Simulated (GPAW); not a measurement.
NaCl (Fm-3m), treated twice.

The database entry behind the starting cell differs from later determinations by our own check (an axis about 0.4 % short against later determinations), so it need not match the best structure at ambient conditions.

```
Na Cl
1.0
     0.00000    2.81000    2.81000
     2.81000    0.00000    2.81000
     2.81000    2.81000    0.00000
Na Cl
1 1
Direct
  0.00000 0.00000 0.00000
  0.50000 0.50000 0.50000
```

The cell and positions come from the Crystallography Open Database and are kept as given unless a step says otherwise.

The first (GPAW, one-shot HSE06 on PBE, PAW, 6×6×6 mesh, static) moved the gap on the mesh from 5.16 eV to 6.43 eV.

Q: What gap does the second give (GPAW, G0W0 on PBE, extrapolated in the cutoff, PAW, 6×6×6 mesh, screening to 350 eV, Godby-Needs plasmon pole)?

8.16 eV, that is +1.73 eV from the first. The hybrid holds a fixed share of exchange, while G0W0 computes the screening of this system.

These stock PAW sets were not made for GW.

In the G0W0, extrapolated in the cutoff run levels were corrected at 1 k point alone, so a gap called «on the mesh» is the least over those, and an edge elsewhere would be missed.

Wall times in the study that this comes from, which may hold more runs than are used here (GPAW, NaCl, 2 atoms, cutoff 450 eV), all on 12 MPI ranks of Arm Neoverse V1, shared host:

| run | level | k-mesh | bands | screening cutoff | frequencies | wall time |
| --- | --- | --- | --- | --- | --- | --- |
| SCF | PBE | 8×8×8 | – | – | – | 4.6 s |
| states at fixed density | PBE | 6×6×6 | 669 | – | – | 7.7 s |
| hybrid levels | HSE06 on PBE | 6×6×6 | – | – | – | 3.5 s |
| G0W0 | PBE | 6×6×6 | – | 350 eV | plasmon pole | 72 min |

Each time is that of one step. Some steps read the files of earlier runs, which need not all be listed here.

[Paths, hosts, dates, memory and timing lines, banners, echoed tables and standing remarks are left out of the program output.]

[Logs are printed without paths, hosts, clocks, repeated set-up lines and the standing remarks that a program may print on its own settings, such as how far it seeks lower states.]

[Runs of the session that timed out or met a known fault of the program may be left out.]

[Hosts, paths, dates, database ids (printed as entryN), source tags and the programs' standing remarks are cut or masked in the printed files.]
